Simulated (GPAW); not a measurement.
# SnO2 (Pnnm): changed settings of a GW run in GPAW

A base run on SnO2 (Pnnm), then changed inputs.

Calculated with GPAW 26.7.0; LDA and many-body steps on it, plane waves.

## (1) Starting point

It takes space group Pnnm (No. 58, orthorhombic). The conventional cell has a = 4.788 Å, b = 4.867 Å, c = 3.241 Å, α = 90.00°, β = 90.00°, γ = 90.00°. Nearest to Sn lie 6 O at 2.09 to 2.10 Å. O has 3 Sn at 2.09 to 2.10 Å nearest. Farther neighbours and most contacts between anions are not listed.

Structure file:

```xyz
6
Lattice="4.7880 0.0000 0.0000 0.0000 4.8666 0.0000 0.0000 0.0000 3.2409" Properties=species:S:1:pos:R:3 pbc="T T T"
Sn    2.3940    2.4333    1.6204
Sn    0.0000    0.0000    0.0000
O     1.3974    1.5624    0.0000
O     3.7914    0.8709    1.6204
O     0.9966    3.9957    1.6204
O     3.3906    3.3042    0.0000
```

The cell and positions are those that the Materials Project relaxed with its own functionals (PBE, PBE+U or r2SCAN), kept fixed. This is not the form that SnO2 usually takes at ambient conditions.

## (2) Base

This step: GPAW 26.7.0; G0W0 on LDA, plane waves, PAW.

Now the one-shot GW correction: screening in the RPA, then the self-energy of the levels asked for.

Contents of run.py:

```python
import json
import numpy as np
from gpaw.mpi import world
from gpaw.response.g0w0 import G0W0

gw = G0W0('full.gpw',
    filename='gw',
    kpts=[0],
    bands=(24, 28),
    ecut=39,
    nbands=41,
    integrate_gamma='WS',
    ppa=True)
gw.calculate()
res = {mode: {k: v for k, v in r.items() if k != 'sigma_eskwn'}
       for mode, r in gw.all_results.items()}

if world.rank == 0:
    with open('result.json', 'w') as f:
        json.dump(res, f, default=lambda x: x.tolist())
```

Command:

```
mpirun -n 4 gpaw python run.py
```

Numbers of over 12 decimals in the logs are rounded to 6 here.

The log of the run:

```text
Using integrator: PointIntegrator
FrequencyGridDescriptor(from 0.000+0.000j to 0.000+27.211j eV, 2 points)
Nonperiodic BCs:  [False False False]
Using integrator: PointIntegrator
FrequencyGridDescriptor(from 0.000+0.000j to 0.000+27.211j eV, 2 points)
Nonperiodic BCs:  [False False False]
  ___  _ _ _
 |   || | | |
 | | || | | |
 |__ ||_____|
 |___|

BZ k-points: Symmetries present (total): 4

  [... matrices ...]
16 k-points: 2 x 2 x 4 Monkhorst-Pack grid + [1/4,1/4,1/8]
12 k-points in the irreducible part of the Brillouin zone
       k-points in crystal coordinates                weights
   0:     0.00000000    0.00000000    0.00000000          1/16
   1:     0.00000000    0.00000000    0.25000000          2/16
   2:     0.00000000    0.00000000    0.50000000          1/16
   3:     0.00000000    0.50000000    0.00000000          1/16
   4:     0.00000000    0.50000000    0.25000000          2/16
   5:     0.00000000    0.50000000    0.50000000          1/16
   6:     0.50000000    0.00000000    0.00000000          1/16
   7:     0.50000000    0.00000000    0.25000000          2/16
   8:     0.50000000    0.00000000    0.50000000          1/16
   9:     0.50000000    0.50000000    0.00000000          1/16
          ...
  11:     0.50000000    0.50000000    0.50000000          1/16

Distributing spins, k-points and bands (1 x 1 x 4) over 4 processes
Number of blocks: 1

Quasi particle states:
k-points (IBZ indices): [0]
Band range: (24, 28)
  [... matrices ...]
Computational parameters:
Plane wave cut-off: 39 eV
Number of bands: 41
Coulomb cutoff: None
Broadening: 0.1 eV

fxc modes: GW
Kernel: RPA
Using Godby-Needs plasmon-pole approximation:
  Fitting energy: i*E0, E0 = 1.000 Hartree
Summing all q:

Calculating screened Coulomb potential
No Coulomb truncation
FrequencyGridDescriptor(from 0.000+0.000j to 0.000+27.211j eV, 2 points)
Removing empty qpoint cache files...

Calculating chi0 body with:
    Ground state adapter containing:
    Number of spins: 1
    Number of kpoints: 16
    Number of irreducible kpoints: 12
    Number of completely occupied states: 26
    Number of partially occupied states: 26
    Occupied states memory: 6.220703125 M / cpu

    Linear response parametrization:
    q_c: [0.0, 0.0, 0.0]
    Number of frequency points: 2
    Planewave cutoff: 39.0
    Number of bands: 41
    Number of planewaves: 39
    Broadening (eta): 1e-06
    comm.size: 4
    kncomm.size: 4
    blockcomm.size: 1

    Memory estimate of potentially large arrays:
        chi0_wGG: 0.046417 M / cpu
Integrating chi0 body.

Symmetries of q_c:
    Direct symmetries (Uq -> q): 4
    Indirect symmetries (TUq -> q): 0
In total 4 allowed symmetries.

  [... matrices ...]
12 groups of equivalent kpoints. 25.0% reduction.

Integral kind: response function
Integrating chi0 head and wings.

Symmetries of q_c:
    Direct symmetries (Uq -> q): 4
    Indirect symmetries (TUq -> q): 0
In total 4 allowed symmetries.

  [... matrices ...]
12 groups of equivalent kpoints. 25.0% reduction.

Integral kind: response function wings

Calculating chi0 body with:
    Ground state adapter containing:
    Number of spins: 1
    Number of kpoints: 16
    Number of irreducible kpoints: 12
    Number of completely occupied states: 26
    Number of partially occupied states: 26
    Occupied states memory: 6.220703125 M / cpu

    Linear response parametrization:
[... the further q-points ...]

Results:
f:      Occupation numbers
eps:     KS-eigenvalues [eV]
vxc:     KS vxc [eV]
exx:     Exact exchange [eV]
sigma:   Self-energies [eV]
dsigma:  Self-energy derivatives
Z:       Renormalization factors
qp:      QP-energies [eV]

k-point 0 (0): (0.000, 0.000, 0.000)                GW
band       f     eps     vxc     exx   sigma  dsigma       Z      qp
                                                                   GW
  24   1.000   4.367 -20.781 -26.236   5.407  -0.323   0.756   4.331
  25   1.000   4.990 -20.952 -26.183   5.201  -0.312   0.762   4.968
  26   0.000   5.690 -19.117 -15.379  -1.733  -0.221   0.819   7.333
  27   0.000  10.519 -18.634 -12.527  -2.970  -0.249   0.800  13.030
```

Elapsed: 8.4 s, on 4 MPI ranks of Arm Neoverse V2, shared host; peak memory 1.3 GiB.

This step gave:

```yaml
g0w0_gap_on_the_points_computed: 2.365 eV
least_direct_g0w0_gap_on_the_computed_points: 2.365 eV
z_at_the_valence_top: 0.7620
z_at_the_conduction_bottom: 0.8193
starting_gap_on_the_mesh: 0.7005 eV
k_of_the_valence_top: 0, 0, 0
k_of_the_conduction_bottom: 0, 0, 0
```

The gap on the mesh goes from 0.70 eV to 2.37 eV, a correction of +1.66 eV.

## (3) Correction for sheets without truncation

run.py: that of step 2 with these lines changed.

```diff
@@ -9,6 +9,7 @@
     bands=(24, 28),
-    ecut=39,
-    nbands=41,
-    integrate_gamma='WS',
-    ppa=True)
+    ecut=52,
+    nbands=64,
+    integrate_gamma='sphere',
+    ppa=True,
+    q0_correction=True)
 gw.calculate()
```

Command:

```
mpirun -n 4 gpaw python run.py
```

The log of the run:

```text
Using integrator: PointIntegrator
FrequencyGridDescriptor(from 0.000+0.000j to 0.000+27.211j eV, 2 points)
Nonperiodic BCs:  [False False False]
Using integrator: PointIntegrator
FrequencyGridDescriptor(from 0.000+0.000j to 0.000+27.211j eV, 2 points)
Nonperiodic BCs:  [False False False]

--- the script ended with ---
AssertionError
```

The job ended after 12 s (4 MPI ranks; peak memory 0.58 GiB).

The run stopped with an error after 12 s.

The fault put into this input: correction for sheets without truncation.

## (4) Side by side

Times are wall times on 4 MPI ranks of Arm Neoverse V2, shared host, good to a factor of about two.

| run | mesh | bands | screening cutoff (eV) | DFT gap (eV) | gap on the mesh (eV) | direct (eV) | time |
| --- | --- | --- | --- | --- | --- | --- | --- |
| base | 2×2×4 | 41 | 39 | 0.701 | 2.365 | 2.365 | 8.4 s |

## (5) Results

```
base         : 2.365 eV
known limits : not at the basis limit; no spin-orbit coupling; coarse k mesh
```

Bands and cutoff are finite, so the gap is not at the basis limit. The miss can reach some tenths of an eV and take either sign; the mesh is an error of its own. These stock PAW sets were not made for GW. In the G0W0 run levels were corrected at 1 k point alone, so a gap called «on the mesh» is the least over those, and an edge elsewhere would be missed. The 2×2×4 mesh is coarse for this cell, which bears on the long-range parts of exchange and screening. Mesh or cutoff lie under what a gap needs, so these runs test behaviour and cost; their gaps are not to be quoted. The many-body steps are scalar-relativistic: spin-orbit coupling is not in them.

[Paths, hosts, dates, memory and timing lines, banners, echoed tables and standing remarks are left out of the program output.]

[Logs are printed without paths, hosts, clocks, repeated set-up lines and the standing remarks that a program may print on its own settings, such as how far it seeks lower states.]

[Runs of the session that timed out or met a known fault of the program may be left out.]

[Hosts, paths, dates, database ids (printed as entryN), source tags and the programs' standing remarks are cut or masked in the printed files.]
